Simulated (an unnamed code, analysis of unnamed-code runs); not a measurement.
**GaN (F-43m):N_i (4-fold void), thermodynamic levels from a 54-atom cell**

Charge states of N_i (4-fold void) in GaN (F-43m), set against the band edges. Model: a cell of 54 host atoms with 1 N put in.

Main program and level: unnamed code; place-levels on PBE runs: charge-transition levels and formation energies with image-charge correction and potential alignment at the atomic sites; PAW set soft_1.

## Step 1: Set-up

The cell holds 55 atoms: 27 Ga and 28 N. Cell: a = 9.650 Å, b = 9.650 Å, c = 9.650 Å, α = 60.0°, β = 60.0°, γ = 60.0°. It derives from GaN (space group F-43m). Nearest the centre at fractional (0.167, 0.833, 0.833): N55 at 0.00 Å, N18 at 1.97 Å, N36 at 1.97 Å, N6 at 1.97 Å, N14 at 1.97 Å, Ga35 at 2.27 Å, Ga23 at 2.27 Å, Ga13 at 2.27 Å.

As a file:

```xyz
55
Lattice="0.0000 6.8233 6.8233 6.8233 0.0000 6.8233 6.8233 6.8233 0.0000" Properties=species:S:1:pos:R:3 pbc="T T T"
Ga    0.0000    0.0000    0.0000
N     1.1372    1.1372    1.1372
Ga    2.2744    2.2744    0.0000
N     3.4116    3.4116    1.1372
Ga    4.5488    4.5488    0.0000
N     5.6861    5.6861    1.1372
Ga    2.2744    0.0000    2.2744
N     3.4116    1.1372    3.4116
Ga    4.5488    2.2744    2.2744
N     5.6861    3.4116    3.4116
Ga    6.8233    4.5488    2.2744
N     7.9605    5.6861    3.4116
Ga    4.5488    0.0000    4.5488
N     5.6861    1.1372    5.6861
Ga    6.8233    2.2744    4.5488
N     7.9605    3.4116    5.6861
Ga    9.0977    4.5488    4.5488
N    10.2349    5.6861    5.6861
Ga    0.0000    2.2744    2.2744
N     1.1372    3.4116    3.4116
Ga    2.2744    4.5488    2.2744
N     3.4116    5.6861    3.4116
Ga    4.5488    6.8233    2.2744
N     5.6861    7.9605    3.4116
Ga    2.2744    2.2744    4.5488
N     3.4116    3.4116    5.6861
Ga    4.5488    4.5488    4.5488
N     5.6861    5.6861    5.6861
Ga    6.8233    6.8233    4.5488
N     7.9605    7.9605    5.6861
Ga    4.5488    2.2744    6.8233
N     5.6861    3.4116    7.9605
Ga    6.8233    4.5488    6.8233
N     7.9605    5.6861    7.9605
Ga    9.0977    6.8233    6.8233
N    10.2349    7.9605    7.9605
Ga    0.0000    4.5488    4.5488
N     1.1372    5.6861    5.6861
Ga    2.2744    6.8233    4.5488
N     3.4116    7.9605    5.6861
Ga    4.5488    9.0977    4.5488
N     5.6861   10.2349    5.6861
Ga    2.2744    4.5488    6.8233
N     3.4116    5.6861    7.9605
Ga    4.5488    6.8233    6.8233
N     5.6861    7.9605    7.9605
Ga    6.8233    9.0977    6.8233
N     7.9605   10.2349    7.9605
Ga    4.5488    4.5488    9.0977
N     5.6861    5.6861   10.2349
Ga    6.8233    6.8233    9.0977
N     7.9605    7.9605   10.2349
Ga    9.0977    9.0977    9.0977
N    10.2349   10.2349   10.2349
N    11.3721    6.8233    6.8233
```

Known beforehand: the electronic dielectric constant, 6.00, and the static one, 10.56, computed on the host (DFPT, PBEsol, on the r2SCAN cell), and a cell off the functional's own equilibrium shifts the ionic part.

The cell's shortest repeat is 9.6 Å.

## Step 2: What was run first

Levels follow from differences of total energies between charge states, each relaxed by itself.

Random displacements of about 0.05 Å break the site symmetry at the start, so that the relaxation can reach a distorted minimum if there is one. Forces are taken at the zone centre alone. The cell holds 3 electrons more than the neutral one, with a uniform background that keeps it neutral on the whole.

The sampling was tested on the host first: at the k-points planned (1x1x1 Gamma-centred) its energy lies 0.147 eV an atom from the dense-mesh value, so the final energies take a denser sampling.

One state's input; the others differ in charge, spin, start and seed, and in occupations where the table says so.

File qm3.relax_smeared/input.yaml:

```yaml
crystal:
  lattice:
    - [0.0, 2.27442012, 2.27442012]
    - [2.27442012, 0.0, 2.27442012]
    - [2.27442012, 2.27442012, 0.0]
  atoms:
    - { symbol: Ga, position: [0.0, 0.0, 0.0] }
    - { symbol: "N", position: [0.25, 0.25, 0.25] }
  supercell: [3, 3, 3]
  defects:
    - { interstitial: { symbol: "N", position: [0.166667, 0.833333, 0.833333] } }
total_charge: -3
basis:
  ecutwfc: 420
  xc_grid: 2
hamiltonian:
  xc: pbe
  pseudopotentials: { kind: paw, paw: { folder: soft_1 } }
kpoints:
  mp_grid: { grid: [1, 1, 1] }
scf:
  occupations: { method: fermi_dirac, width: 0.01 }
  max_iter: 80
output:
  forces: true
  charged_corrections: { epsilon: 6.0, static_epsilon: 10.56 }
relax:
  f_tol: 0.01
  max_steps: 80
  random_displacement: { amplitude: 0.05, seed: 8176 }
checkpoint:
  write: "../qm3.relax_smeared.run"
  compress: false
  write_wavefunctions: true
  write_every: 100000
```

On the command line:

```
dft run input.yaml --threads 4 --pin off --max-ram 11304MiB --backend cpu --events-out ev --progress --plain --runs-dir out
```

The relaxed structure is kept and the sampling changed to a 2×2×2 shifted mesh.

The run of this state that the levels use, under PBE:

File qm3.point/input.yaml:

```yaml
crystal:
  checkpoint: "../qm3.relax_smeared.run"
  host: checkpoint
total_charge: -3
basis:
  ecutwfc: 420
  xc_grid: 2
hamiltonian:
  xc: pbe
  pseudopotentials: { kind: paw, paw: { folder: soft_1 } }
kpoints:
  mp_grid: { grid: [2, 2, 2], shift: [0.5, 0.5, 0.5] }
scf:
  occupations: { method: fermi_dirac, width: 0.01 }
  max_iter: 80
output:
  forces: true
  eigenvalues: true
  charged_corrections:
    epsilon: 6.0
    static_epsilon: 10.56
    defect_position: [0.166667, 0.833333, 0.833333]
  eigenstates: { localisation: true }
  populations: true
  band_densities: [{ bands: [v1, v1] }, { bands: [c1, c1] }]
  write_density: true
  write_potential: true
  volumetric_format: npy
  elf: true
checkpoint:
  read: "../qm3.relax_smeared.run"
  write: "../qm3.point.run"
  compress: false
  write_wavefunctions: false
  write_every: 100000
```

Relaxations under PBE at the zone centre alone; times on 4 threads of Arm Neoverse V1, shared host:

```tsv
charge	moment (μB)	occupations	outcome	steps	largest displacement against the far atoms (Å)	time
−3	0	fermi-dirac	converged	11	1.24	55 s
−3	2	fermi-dirac	converged	13	1.01	2.1 min
−2	1	fermi-dirac	converged	29	1.67	6.5 min
```

Single points under PBE at a 2×2×2 shifted mesh; times on 4 threads of Arm Neoverse V1, shared host:

```tsv
charge	moment (μB)	occupations	outcome	time
−3	0	fermi-dirac	converged	75 s
−3	2	fermi-dirac	converged	2.9 min
−2	1	fermi-dirac	converged	3.2 min
```

Distances (Å) from N55 to the nearest atoms after relaxation with PBE:

```tsv
charge	moment (μB)	1.	2.	3.	4.	5.	6.
−3	0	N 1.50	Ga 1.82	Ga 2.00	Ga 2.01	N 2.58	N 2.80
−3	2	Ga 1.90	Ga 1.90	Ga 1.90	N 2.17	N 2.17	N 2.17
−2	1	N 1.33	Ga 1.88	Ga 1.88	Ga 2.67	Ga 2.67	N 2.83
```

## Step 3: Levels against the band edges, PBE

A charged cell interacts with its images and the background, and its potential has another zero than the host's. place-levels removes the first by a point-charge model, screened by the static dielectric constant since the ions have relaxed around the charge, and the second by comparing potentials at atoms far from the defect.

The host is a run of the defect-free crystal in the same cutoffs, grids and k-points, so that basis and sampling errors cancel in part in the differences. The host is run in a cell of 2 atoms on a matching mesh. Its band edges are searched through the zone by a band path, so the gap is smaller than, or equal to, that on the mesh. Chemical potentials are energies per atom of N (N2 molecule), run with the same functional and cutoff.

File levels.point.yaml:

```yaml
host:
  run: host.point.run
states: [qm3.point.run, qm3_M2.point.run, qm2_M1.point.run]
geometry_from:
  qm3.point.run: qm3.relax_smeared.run
  qm3_M2.point.run: qm3_M2.relax_smeared.run
  qm2_M1.point.run: qm2_M1.relax_smeared.run
chemical_potentials:
  "N":
    energy: -384.01636
    dataset: "<sha256 of the dataset>"
epsilon: 6.0
static_epsilon: 10.56
vertical:
  - { from: qm3.point.run, to: qm3.point_neutral.run }
  - { from: qm3_M2.point.run, to: qm3_M2.point_neutral.run }
  - { from: qm2_M1.point.run, to: qm2_M1.point_neutral.run }
```

On the command line:

```
dft place-levels levels.point.yaml -- --threads 4 --pin off --max-ram 11304MiB
```

Numbers of over 12 decimals in the logs are rounded to 6 here.

What it wrote:

```text
[... repeated set-up lines and file paths are left out, and long positions are rounded to six places ...]
(-2/-3) 1.541 eV above the valence edge (+3.002 eV without the band-filling correction), 0.000 eV under the conduction edge
formation energy of charge -2: +11.300 eV with the Fermi level at the valence edge
formation energy of charge -3: +12.841 eV with the Fermi level at the valence edge
vertical -3 to 0: no energy, since no alignment is typed
  the change from vertical[0].from (qm3.point.run) to vertical[0].to (qm3.point_neutral.run): by its potential at epsilon 6 it stands at 0.082 0.732 0.749, with an rms radius of about 3.6 Å (2.1 2.1 2.1 Å across the planes of the cell's vectors); [...]
vertical -3 to 0: no energy, since no alignment is typed
  the change from vertical[1].from (qm3_M2.point.run) to vertical[1].to (qm3_M2.point_neutral.run): by its potential at epsilon 6 it stands at 0.155 0.735 0.823, with an rms radius of about 3.2 Å (2.1 1.3 2.1 Å across the planes of the cell's vectors); [...]
vertical -2 to 0: no energy, since no alignment is typed
  the change from vertical[2].from (qm2_M1.point.run) to vertical[2].to (qm2_M1.point_neutral.run): by its potential at epsilon 6 it stands at 0.066 0.734 0.733, with an rms radius of about 3.4 Å (1.9 1.9 1.9 Å across the planes of the cell's vectors); [...]
  edges by pbe, gap 1.541 eV; the host is sampled to repeats of 19.30 Å
  the defect's cells are sampled to repeats of 19.30 Å, like sampling
  charge -2: -112887.9223 eV with its correction of +0.520 eV, at epsilon 10.56, aligned at sites: +0.1980 eV, mean over 24 atomic sites at or beyond 4.82 Å from the defect at [0.1667, 0.8333, 0.8333], with -0.000000 for the charge's moments and without [...]
  states[2] (qm2_M1.point.run): levels filled in part (TS 0.003 eV): its energy is of no whole electron's
  charge -3: -112875.6961 eV with its correction of +1.110 eV, at epsilon 10.56, aligned at sites: +0.3171 eV, mean over 24 atomic sites at or beyond 4.82 Å from the defect at [0.1667, 0.8333, 0.8333], with -0.000000 for the charge's moments and without [...]
  charge -3: states[1] (qm3_M2.point.run) stands 2.339 eV higher, with a moment of 2.00 μB against 0.00
  states[1] (qm3_M2.point.run): levels filled in part (TS 0.002 eV): its energy is of no whole electron's
  of states[2] (qm2_M1.point.run): it parts from the run at its places by a charge that spreads by about 1.9 Å along one vector (1.4 Å or more is wide), by its potential at epsilon 6, taken for that of held ions (one typed too small widens it), where the cell [...]
  of states[0] (qm3.point.run): it parts from the run at its places by a charge that spreads by about 2.1 Å along one vector (1.4 Å or more is wide), by its potential at epsilon 6, taken for that of held ions (one typed too small widens it), where the cell [...]
  of states[1] (qm3_M2.point.run): it parts from the run at its places by a charge that spreads by about 2.1 Å along one vector (1.4 Å or more is wide), by its potential at epsilon 6, taken for that of held ions (one typed too small widens it), where the cell [...]
  of vertical[0].from (qm3.point.run): it parts from the run at its places by a charge that spreads by about 2.1 Å along one vector (1.4 Å or more is wide), by its potential at epsilon 6, taken for that of held ions (one typed too small widens it), where the [...]
  vertical[1].from (qm3_M2.point.run): levels filled in part (TS 0.002 eV): its energy is of no whole electron's
  of vertical[1].from (qm3_M2.point.run): its displacements don't fall off away from the defect: farther atoms stand 0.026 Å off the host's places. [...]
  of vertical[1].to (qm3_M2.point_neutral.run): its displacements don't fall off away from the defect: farther atoms stand 0.026 Å off the host's places. [...]
  vertical[2].from (qm2_M1.point.run): levels filled in part (TS 0.003 eV): its energy is of no whole electron's
  of vertical[2].from (qm2_M1.point.run): its moments are held at its close (magnetization.spin_locking), by a field of 0.069 eV a Bohr magneton, and its energy and levels are of the state that this holds: a run that lets them go can end lower; [...]
  of vertical[2].to (qm2_M1.point_neutral.run): it set out from the moments of a save, which an earlier run chose (saved_moments_taken)
```

Wall time 0.4 s (4 threads of Arm Neoverse V1, shared host).

Levels between the charges placed, in eV above the valence top:

```tsv
	gap (eV)	(−2/−3)
PBE	1.54	1.54
```

Corrections by state:

```tsv
charge	moment (μB)	image terms and alignment (eV)	band filling (eV)	ε used	over the lowest of its charge, as the program ranks them, band filling apart (eV)
−2	1.0	0.520	-	10.56	0.000
−3	0.0	1.110	-1.462	10.56	0.000
−3	2.0	1.414	-	10.56	2.339
```

The charged structures listed were also run neutral, and place-levels reads from each pair, by the potential or the spins, how wide the charge is by which they differ; that can be the carrier of either run.

```tsv
charge	rms radius (Å)	spread where it is widest against the cell (Å)	wide from (Å)	reading
−2	3.4	1.94	1.36	wide
−3	3.6	2.12	1.36	wide
```

The neutral runs of these pairs need not share the spin of the lowest neutral state, and very wide values only mean spread over the cell.

From the program's caveats on the states, each cut to its opening words:

- charge −2 (1 μB): it parts from the run at its places by a charge that spreads by about 1.9 Å along one vector (1.4 Å or more is wide), by its potential at epsilon 6, taken for [...]
- charge −2 (1 μB): its alignment with the host at atomic sites is doubtful: the mean over the far sites moves by +0.0655 eV from their farther parts to their nearer, more than [...]
- charge −2 (1 μB): the host's ions (past the first shell or, of a walk that freed a part, those that it held) aren't shown at rest: they stand up to 0.255 Å off their sites, 1.05 [...]
- charge −2 (1 μB): the far atoms show a dipole or second moment of the defect's charge, for which the correction takes or leaves out 0.291 eV: further moments aren't read, and [...]
- charge −2 (1 μB): its moments are held at its close (magnetization.spin_locking), by a field of 0.069 eV a Bohr magneton, and its energy and levels are of the state that this [...]
- charge −3, −3 (2 μB): it parts from the run at its places by a charge that spreads by about 2.1 Å along one vector (1.4 Å or more is wide), by its potential at epsilon 6, taken for [...]
- charge −3: a band-filling correction moves a carrier to the host's band edge, which changes its energy by -1.462 eV
- charge −3: the far atoms show a dipole or second moment of the defect's charge, for which the correction takes or leaves out 0.121 eV: further moments aren't read, and [...]
- charge −3 (2 μB): its alignment with the host at atomic sites is doubtful: the mean over the far sites moves by +0.0891 eV from their farther parts to their nearer, more than [...]
- charge −3 (2 μB): the host's ions (past the first shell or, of a walk that freed a part, those that it held) aren't shown at rest: they stand up to 0.135 Å off their sites, 0.59 [...]
- charge −3 (2 μB): its displacements don't fall off away from the defect: farther atoms stand 0.026 Å off the host's places
- charge −3 (2 μB): its moments are held at its close (magnetization.spin_locking), by a field of 0.318 eV a Bohr magneton, and its energy and levels are of the state that this [...]

The host's formation energy from the elements is -0.436 eV per atom; it sets how far the chemical potentials can move.

Limit set by the element alone; other compounds of these elements are not counted. Chemical potentials from the elements' reference states: Ga 0.00 eV, N -0.87 eV. Formation energy by charge state (Ga-rich; gap 1.54 eV):

```tsv
charge	at valence top (eV)	at conduction bottom (eV)	correction included (eV)
−2	12.17	9.09	0.52
−3	13.71	9.09	-0.35
```

```csv
Fermi level (eV),lowest formation energy (eV)
0.00,12.17
0.14,11.89
0.28,11.61
0.42,11.33
0.56,11.05
0.70,10.77
0.84,10.49
0.98,10.21
1.12,9.93
1.26,9.65
1.40,9.37
1.54,9.09
```

Limit set by the element alone; other compounds of these elements are not counted. Chemical potentials from the elements' reference states: N 0.00 eV, Ga -0.87 eV. Formation energy by charge state (N-rich; gap 1.54 eV):

```tsv
charge	at valence top (eV)	at conduction bottom (eV)	correction included (eV)
−2	11.30	8.22	0.52
−3	12.84	8.22	-0.35
```

Fermi level (eV), lowest formation energy (eV) and a bar from the least value:
```
     0.00      11.30 ##############################
     0.14      11.02 ###########################
     0.28      10.74 #########################
     0.42      10.46 ######################
     0.56      10.18 ###################
     0.70       9.90 ################
     0.84       9.62 ##############
     0.98       9.34 ###########
     1.12       9.06 ########
     1.26       8.78 #####
     1.40       8.50 ###
     1.54       8.22
```

## Step 4: Results

```json
{"gap of the host": "1.54 eV (PBE)", "level (minus 2/minus 3)": "1.54 eV above the valence top, at the conduction bottom (3.00 eV above the valence top without the band-filling term)", "lowest of the charges placed, just above the valence top (0.02 eV)": "−2", "lowest of the charges placed, just below the conduction bottom (0.02 eV)": "−2", "lowest formation energy at mid-gap of the charges run, Ga-rich": "10.63 eV", "lowest formation energy at mid-gap of the charges run, N-rich": "9.76 eV"}
```

What this shows: Of the charges placed (−3 and −2), −2 is the lowest from 0.02 eV above the valence top to 0.02 eV below the conduction bottom, a gap of 1.54 eV. Charges above −2 were not placed, so these runs say nothing of levels that involve them. States placed: −2 at 1 μB; −3 at 0 μB and 2 μB. Other spin states or structures, where not listed, weren't placed. The program finds carriers beyond a band edge of the host and adds a band-filling term at charge −3 (-1.46 eV); steps to such a charge show no bound level, and a defect level inside a band would be read the same way. At charge −3 and −2 the atom put in ends up to 1.6 Å from its starting place, so the name tells the start alone and the levels can join different sites. The program doubts the alignment of potentials for at least one state, a sign that the cell is small. Limits: PBE makes the gap too small and tends to spread out bound carriers; where a gas molecule sets a chemical potential or the host's formation energy, its binding is uncorrected; force components of up to 3.45 eV/Å remain in a run at the final settings.

[Logs are printed without paths, hosts, clocks, repeated set-up lines and the standing remarks that a program may print on its own settings, such as how far it seeks lower states.]

[Hosts, paths, dates, database ids (printed as entryN), source tags and the programs' standing remarks are cut or masked in the printed files.]

[Where a table of states has a column of steps, it counts the stored structures, which are thinned; the runs took as many ionic steps or more.]

[A defect's name tells the site on which it was built; relaxed atoms can leave that site.]

[For some hosts the program warned that the k-mesh of the response run may be too coarse for force constants and the static dielectric constant; such warnings are not shown here.]
